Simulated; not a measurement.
# Preparing TiAl2O5 (Cmcm) as a host crystal, part 2 of 3

Aim: the runs on the perfect crystal TiAl2O5 (Cmcm) that a defect calculation needs first.

Plane-wave PAW DFT, LDA; single point of the host's primitive cell on a dense mesh (the session's first sound run).

So far: The starting structure; Primitive cell on a dense mesh; Self-consistent run.

## 4. Defect free supercell relaxed from its symmetric sites

This cell, the one that will hold the defects, is built from the relaxed host. Its coarser k-points can move the atoms a little, so it is relaxed from the symmetric sites, as the reference for the test of stability.

This step: plane-wave PAW DFT, LDA; relaxation of the defect-free supercell from its symmetric sites.

pristine.symmetric/input.yaml

```yaml
crystal:
  lattice:
    - [-14.2956281446, 0.0, 0.0]
    - [3.5739070362, -9.2700145377, 0.0]
    - [0.0, 0.0, 9.5420263533]
  atoms:
    - { symbol: Ti, position: [0.0784101619, 0.3136406477, 0.25] }
    - { symbol: Ti, position: [0.1715898381, 0.1863593523, 0.75] }
    - { symbol: Al, position: [0.0898874458, 0.3595497834, 0.9435507099] }
    - { symbol: Al, position: [0.1601125542, 0.1404502166, 0.0564492901] }
    - { symbol: Al, position: [0.0898874458, 0.3595497834, 0.5564492901] }
    - { symbol: Al, position: [0.1601125542, 0.1404502166, 0.4435507099] }
    - { symbol: O, position: [0.0468407627, 0.1873630506, 0.0664479442] }
    - { symbol: O, position: [0.2031592373, 0.3126369494, 0.9335520558] }
    - { symbol: O, position: [0.2031592373, 0.3126369494, 0.5664479442] }
    - { symbol: O, position: [0.0468407627, 0.1873630506, 0.4335520558] }
    - { symbol: O, position: [0.1137552046, 0.4550208186, 0.1176761701] }
    - { symbol: O, position: [0.1362447954, 0.0449791814, 0.8823238299] }
    - { symbol: O, position: [0.1835720787, 0.234288315, 0.25] }
    - { symbol: O, position: [0.0664279213, 0.265711685, 0.75] }
    - { symbol: O, position: [0.1137552046, 0.4550208186, 0.3823238299] }
    - { symbol: O, position: [0.1362447954, 0.0449791814, 0.6176761701] }
    - { symbol: Ti, position: [0.0784101619, 0.8136406477, 0.25] }
    - { symbol: Ti, position: [0.1715898381, 0.6863593523, 0.75] }
    - { symbol: Al, position: [0.0898874458, 0.8595497834, 0.9435507099] }
    - { symbol: Al, position: [0.1601125542, 0.6404502166, 0.0564492901] }
    - { symbol: Al, position: [0.0898874458, 0.8595497834, 0.5564492901] }
    - { symbol: Al, position: [0.1601125542, 0.6404502166, 0.4435507099] }
    - { symbol: O, position: [0.0468407627, 0.6873630506, 0.0664479442] }
    - { symbol: O, position: [0.2031592373, 0.8126369494, 0.9335520558] }
    - { symbol: O, position: [0.2031592373, 0.8126369494, 0.5664479442] }
    - { symbol: O, position: [0.0468407627, 0.6873630506, 0.4335520558] }
    - { symbol: O, position: [0.1137552046, 0.9550208186, 0.1176761701] }
    - { symbol: O, position: [0.1362447954, 0.5449791814, 0.8823238299] }
    - { symbol: O, position: [0.1835720787, 0.734288315, 0.25] }
    - { symbol: O, position: [0.0664279213, 0.765711685, 0.75] }
[... 92 atom lines left out ...]
    - { symbol: O, position: [0.8637552046, 0.9550208186, 0.1176761701] }
    - { symbol: O, position: [0.8862447954, 0.5449791814, 0.8823238299] }
    - { symbol: O, position: [0.9335720787, 0.734288315, 0.25] }
    - { symbol: O, position: [0.8164279213, 0.765711685, 0.75] }
    - { symbol: O, position: [0.8637552046, 0.9550208186, 0.3823238299] }
    - { symbol: O, position: [0.8862447954, 0.5449791814, 0.6176761701] }
basis:
  ecutwfc: 420
  xc_grid: 2
hamiltonian:
  xc: lda
kpoints:
  mp_grid: { grid: [1, 1, 1] }
scf:
  occupations: { method: fermi_dirac, width: 0.01 }
  max_iter: 80
output:
  forces: true
relax:
  f_tol: 0.01
  max_steps: 60
  escape_saddle: false
checkpoint:
  write: "../pristine.symmetric.run"
  compress: false
  write_wavefunctions: false
  write_every: 100000
```

On the command line:

```bash
> dft run input.yaml --threads 4 --pin off --max-ram 7536MiB --backend cpu --events-out ev --progress --plain --runs-dir out
```

Numbers of over 12 decimals in the logs are rounded to 6 here.

The program printed:

```text
[... repeated set-up lines and file paths are left out, and long positions are rounded to six places ...]
[...]
Crystal: 128 atoms, lattice volume = 1264.516 Å³
Basis set: ecut = 420 eV, 24705 PW (Γ), exchange–correlation on 192×144×128 points (8 copies of the dense FFT grid, shifted against one another)
Bands: 512, of which v1, the nominal top of the filled ones, is band 384 counted from 1 (383 counted from 0)
Symmetry: 32 space group operations
[...]
k-points: 1
[...]
SCF iter   1: F=—  HF=-100239.566521 eV  |F-HF|=—  |Δ(HF+E_count)|=         —  Δρ=1.85e-2  dr2=3.92e0  ethr=1.77e-3  ⟨swp⟩=6.0  Hψ=2154  notcnv=0  defer=16
[...]
SCF iter   8: F=-100238.614338 eV  HF=-100238.614338 eV  |F-HF|=5.62e-7  |Δ(HF+E_count)|=   1.68e-6  Δρ=1.12e-5  dr2=1.60e-6  ethr=3.26e-10  ⟨swp⟩=4.0  Hψ=1504  notcnv=0
SCF 1 converged in 8 iterations: F = -100238.614338 eV  dr2 = 1.60e-6
[...]
relax step   1: F+E_penalty+E_count = -100238.61433754 eV  Δ(F+E_penalty+E_count) = +0.000e0 eV  max|allowed force component| = 1.715e-2 eV/Å  Δτ_max = 0.0000 Å  (8 SCF iters, dr2 threshold 2.50e-6 eV, accepted)
[... the SCF cycles and remarks between the steps are left out from here to the last step ...]
relax step   2: F+E_penalty+E_count = -100238.61481005 eV  Δ(F+E_penalty+E_count) = -4.725e-4 eV  max|allowed force component| = 1.375e-2 eV/Å  Δτ_max = 0.0008 Å  (5 SCF iters, accepted)
SCF iter   1: F=—  HF=-100238.612994 eV  |F-HF|=—  |Δ(HF+E_count)|=         —  Δρ=1.52e-4  dr2=2.86e-4  ethr=1.37e-7  ⟨swp⟩=4.0  Hψ=937  notcnv=0  defer=122
[...]
SCF iter   6: F=-100238.615233 eV  HF=-100238.615233 eV  |F-HF|=4.50e-9  |Δ(HF+E_count)|=   3.73e-8  Δρ=1.05e-6  dr2=1.73e-8  ethr=1.30e-11  ⟨swp⟩=3.0  Hψ=1284  notcnv=0
SCF 3 converged in 6 iterations: F = -100238.615233 eV  dr2 = 1.73e-8
relax step   3: F+E_penalty+E_count = -100238.61523253 eV  Δ(F+E_penalty+E_count) = -4.225e-4 eV  max|allowed force component| = 3.577e-3 eV/Å  Δτ_max = 0.0010 Å  (6 SCF iters, accepted)
SCF converged after 6 iterations
Free energy (F): -100238.615233 eV
[...]
Internal energy: -100238.615233 eV  (E = F + TS)
E sigma→0 (E₀):  -100238.615233 eV
Fermi energy:    8.457676 eV
[...]
--- Forces (eV/Å), atoms counted from 1 ---
  atom   1  Ti    -0.00015163    -0.00050506    -0.00000000
  atom   2  Ti     0.00015163     0.00050506     0.00000000
  atom   3  Al     0.00110389     0.00023775    -0.00166736
  atom   4  Al    -0.00110389    -0.00023775     0.00166736
  atom   5  Al     0.00110389     0.00023775     0.00166736
  atom   6  Al    -0.00110389    -0.00023775    -0.00166736
  atom   7  O      0.00214598     0.00333828    -0.00295679
  atom   8  O     -0.00214598    -0.00333828     0.00295679
  atom   9  O     -0.00214598    -0.00333828    -0.00295679
  atom  10  O      0.00214598     0.00333828     0.00295679
  atom  11  O      0.00049891    -0.00357709     0.00019910
  atom  12  O     -0.00049891     0.00357709    -0.00019910
  atom  13  O     -0.00336134     0.00074157    -0.00000000
  atom  14  O      0.00336134    -0.00074157     0.00000000
  atom  15  O      0.00049891    -0.00357709    -0.00019910
  atom  16  O     -0.00049891     0.00357709     0.00019910
  atom  17  Ti    -0.00015163    -0.00050506     0.00000000
  atom  18  Ti     0.00015163     0.00050506     0.00000000
  atom  19  Al     0.00110389     0.00023775    -0.00166736
  atom  20  Al    -0.00110389    -0.00023775     0.00166736
  atom  21  Al     0.00110389     0.00023775     0.00166736
  atom  22  Al    -0.00110389    -0.00023775    -0.00166736
  atom  23  O      0.00214598     0.00333828    -0.00295679
  atom  24  O     -0.00214598    -0.00333828     0.00295679
  atom  25  O     -0.00214598    -0.00333828    -0.00295679
  atom  26  O      0.00214598     0.00333828     0.00295679
  atom  27  O      0.00049891    -0.00357709     0.00019910
  atom  28  O     -0.00049891     0.00357709    -0.00019910
  atom  29  O     -0.00336134     0.00074157    -0.00000000
  atom  30  O      0.00336134    -0.00074157     0.00000000
  atom  31  O      0.00049891    -0.00357709    -0.00019910
  atom  32  O     -0.00049891     0.00357709     0.00019910
  atom  33  Ti    -0.00015163    -0.00050506     0.00000000
  atom  34  Ti     0.00015163     0.00050506    -0.00000000
  atom  35  Al     0.00110389     0.00023775    -0.00166736
  atom  36  Al    -0.00110389    -0.00023775     0.00166736
  atom  37  Al     0.00110389     0.00023775     0.00166736
  atom  38  Al    -0.00110389    -0.00023775    -0.00166736
  atom  39  O      0.00214598     0.00333828    -0.00295679
  atom  40  O     -0.00214598    -0.00333828     0.00295679
[...]
atom 117  Al     0.00110389     0.00023775     0.00166736
  atom 118  Al    -0.00110389    -0.00023775    -0.00166736
  atom 119  O      0.00214598     0.00333828    -0.00295679
  atom 120  O     -0.00214598    -0.00333828     0.00295679
  atom 121  O     -0.00214598    -0.00333828    -0.00295679
  atom 122  O      0.00214598     0.00333828     0.00295679
  atom 123  O      0.00049891    -0.00357709     0.00019910
  atom 124  O     -0.00049891     0.00357709    -0.00019910
  atom 125  O     -0.00336134     0.00074157    -0.00000000
  atom 126  O      0.00336134    -0.00074157    -0.00000000
  atom 127  O      0.00049891    -0.00357709    -0.00019910
  atom 128  O     -0.00049891     0.00357709     0.00019910
  max |Σ_I F_I| component: 1.23e-17 eV/Å
--- Relaxed structure (3 steps of the walk, 3 accepted, 0 SCFs on fresh bases) ---
  F+E_penalty+E_count = -100238.61523253 eV   max|allowed force component| = 3.577e-3 eV/Å
  atoms:
    - { symbol: Ti, position: [0.078508, 0.313741, 0.250000] }
    - { symbol: Ti, position: [0.171492, 0.186259, 0.750000] }
    - { symbol: Al, position: [0.089854, 0.359443, 0.943536] }
    - { symbol: Al, position: [0.160146, 0.140557, 0.056464] }
    - { symbol: Al, position: [0.089854, 0.359443, 0.556464] }
    - { symbol: Al, position: [0.160146, 0.140557, 0.443536] }
    - { symbol: O, position: [0.046869, 0.187437, 0.066462] }
    - { symbol: O, position: [0.203131, 0.312563, 0.933538] }
    - { symbol: O, position: [0.203131, 0.312563, 0.566462] }
    - { symbol: O, position: [0.046869, 0.187437, 0.433538] }
    - { symbol: O, position: [0.113664, 0.454991, 0.117611] }
    - { symbol: O, position: [0.136336, 0.045009, 0.882389] }
    - { symbol: O, position: [0.183563, 0.234172, 0.250000] }
    - { symbol: O, position: [0.066437, 0.265828, 0.750000] }
    - { symbol: O, position: [0.113664, 0.454991, 0.382389] }
    - { symbol: O, position: [0.136336, 0.045009, 0.617611] }
    - { symbol: Ti, position: [0.078508, 0.813741, 0.250000] }
    - { symbol: Ti, position: [0.171492, 0.686259, 0.750000] }
    - { symbol: Al, position: [0.089854, 0.859443, 0.943536] }
    - { symbol: Al, position: [0.160146, 0.640557, 0.056464] }
    - { symbol: Al, position: [0.089854, 0.859443, 0.556464] }
    - { symbol: Al, position: [0.160146, 0.640557, 0.443536] }
    - { symbol: O, position: [0.046869, 0.687437, 0.066462] }
    - { symbol: O, position: [0.203131, 0.812563, 0.933538] }
    - { symbol: O, position: [0.203131, 0.812563, 0.566462] }
    - { symbol: O, position: [0.046869, 0.687437, 0.433538] }
    - { symbol: O, position: [0.113664, 0.954991, 0.117611] }
    - { symbol: O, position: [0.136336, 0.545009, 0.882389] }
    - { symbol: O, position: [0.183563, 0.734172, 0.250000] }
    - { symbol: O, position: [0.066437, 0.765828, 0.750000] }
    - { symbol: O, position: [0.113664, 0.954991, 0.382389] }
    - { symbol: O, position: [0.136336, 0.545009, 0.617611] }
    - { symbol: Ti, position: [0.328508, 0.313741, 0.250000] }
    - { symbol: Ti, position: [0.421492, 0.186259, 0.750000] }
    - { symbol: Al, position: [0.339854, 0.359443, 0.943536] }
    - { symbol: Al, position: [0.410146, 0.140557, 0.056464] }
    - { symbol: Al, position: [0.339854, 0.359443, 0.556464] }
    - { symbol: Al, position: [0.410146, 0.140557, 0.443536] }
    - { symbol: O, position: [0.296869, 0.187437, 0.066462] }
    - { symbol: O, position: [0.453131, 0.312563, 0.933538] }
    - { symbol: O, position: [0.453131, 0.312563, 0.566462] }
    - { symbol: O, position: [0.296869, 0.187437, 0.433538] }
    - { symbol: O, position: [0.363664, 0.454991, 0.117611] }
    - { symbol: O, position: [0.386336, 0.045009, 0.882389] }
    - { symbol: O, position: [0.433563, 0.234172, 0.250000] }
    - { symbol: O, position: [0.316437, 0.265828, 0.750000] }
    - { symbol: O, position: [0.363664, 0.454991, 0.382389] }
    - { symbol: O, position: [0.386336, 0.045009, 0.617611] }
    - { symbol: Ti, position: [0.328508, 0.813741, 0.250000] }
    - { symbol: Ti, position: [0.421492, 0.686259, 0.750000] }
    - { symbol: Al, position: [0.339854, 0.859443, 0.943536] }
    - { symbol: Al, position: [0.410146, 0.640557, 0.056464] }
    - { symbol: Al, position: [0.339854, 0.859443, 0.556464] }
    - { symbol: Al, position: [0.410146, 0.640557, 0.443536] }
    - { symbol: O, position: [0.296869, 0.687437, 0.066462] }
    - { symbol: O, position: [0.453131, 0.812563, 0.933538] }
    - { symbol: O, position: [0.453131, 0.812563, 0.566462] }
    - { symbol: O, position: [0.296869, 0.687437, 0.433538] }
    - { symbol: O, position: [0.363664, 0.954991, 0.117611] }
    - { symbol: O, position: [0.386336, 0.545009, 0.882389] }
    - { symbol: O, position: [0.433563, 0.734172, 0.250000] }
    - { symbol: O, position: [0.316437, 0.765828, 0.750000] }
    - { symbol: O, position: [0.363664, 0.954991, 0.382389] }
    - { symbol: O, position: [0.386336, 0.545009, 0.617611] }
    - { symbol: Ti, position: [0.578508, 0.313741, 0.250000] }
    - { symbol: Ti, position: [0.671492, 0.186259, 0.750000] }
    - { symbol: Al, position: [0.589854, 0.359443, 0.943536] }
    - { symbol: Al, position: [0.660146, 0.140557, 0.056464] }
    - { symbol: Al, position: [0.589854, 0.359443, 0.556464] }
    - { symbol: Al, position: [0.660146, 0.140557, 0.443536] }
[...]
- { symbol: Ti, position: [0.578508, 0.813741, 0.250000] }
    - { symbol: Ti, position: [0.671492, 0.686259, 0.750000] }
    - { symbol: Al, position: [0.589854, 0.859443, 0.943536] }
    - { symbol: Al, position: [0.660146, 0.640557, 0.056464] }
    - { symbol: Al, position: [0.589854, 0.859443, 0.556464] }
    - { symbol: Al, position: [0.660146, 0.640557, 0.443536] }
[...]
- { symbol: Ti, position: [0.828508, 0.313741, 0.250000] }
    - { symbol: Ti, position: [0.921492, 0.186259, 0.750000] }
    - { symbol: Al, position: [0.839854, 0.359443, 0.943536] }
    - { symbol: Al, position: [0.910146, 0.140557, 0.056464] }
    - { symbol: Al, position: [0.839854, 0.359443, 0.556464] }
    - { symbol: Al, position: [0.910146, 0.140557, 0.443536] }
[...]
- { symbol: O, position: [0.863664, 0.454991, 0.382389] }
    - { symbol: O, position: [0.886336, 0.045009, 0.617611] }
    - { symbol: Ti, position: [0.828508, 0.813741, 0.250000] }
    - { symbol: Ti, position: [0.921492, 0.686259, 0.750000] }
    - { symbol: Al, position: [0.839854, 0.859443, 0.943536] }
    - { symbol: Al, position: [0.910146, 0.640557, 0.056464] }
    - { symbol: Al, position: [0.839854, 0.859443, 0.556464] }
    - { symbol: Al, position: [0.910146, 0.640557, 0.443536] }
    - { symbol: O, position: [0.796869, 0.687437, 0.066462] }
    - { symbol: O, position: [0.953131, 0.812563, 0.933538] }
    - { symbol: O, position: [0.953131, 0.812563, 0.566462] }
    - { symbol: O, position: [0.796869, 0.687437, 0.433538] }
    - { symbol: O, position: [0.863664, 0.954991, 0.117611] }
    - { symbol: O, position: [0.886336, 0.545009, 0.882389] }
    - { symbol: O, position: [0.933563, 0.734172, 0.250000] }
    - { symbol: O, position: [0.816437, 0.765828, 0.750000] }
    - { symbol: O, position: [0.863664, 0.954991, 0.382389] }
    - { symbol: O, position: [0.886336, 0.545009, 0.617611] }
```

The job ended after 22 s (4 threads of Intel Xeon Platinum 8488C (Sapphire Rapids), shared host; peak memory 1.9 GiB).

No atom moved by 0.005 Å in the relaxation.

(Continued in part 3 of 3.)

[Logs are printed without paths, hosts, clocks, repeated set-up lines and the standing remarks that a program may print on its own settings, such as how far it seeks lower states.]

[Hosts, paths, dates, database ids (printed as entryN), source tags and the programs' standing remarks are cut or masked in the printed files.]

[Runs of the host that timed out are not shown.]

[For some hosts the program warned that the k-mesh of the response run may be too coarse for force constants and the static dielectric constant; such warnings are not always shown.]
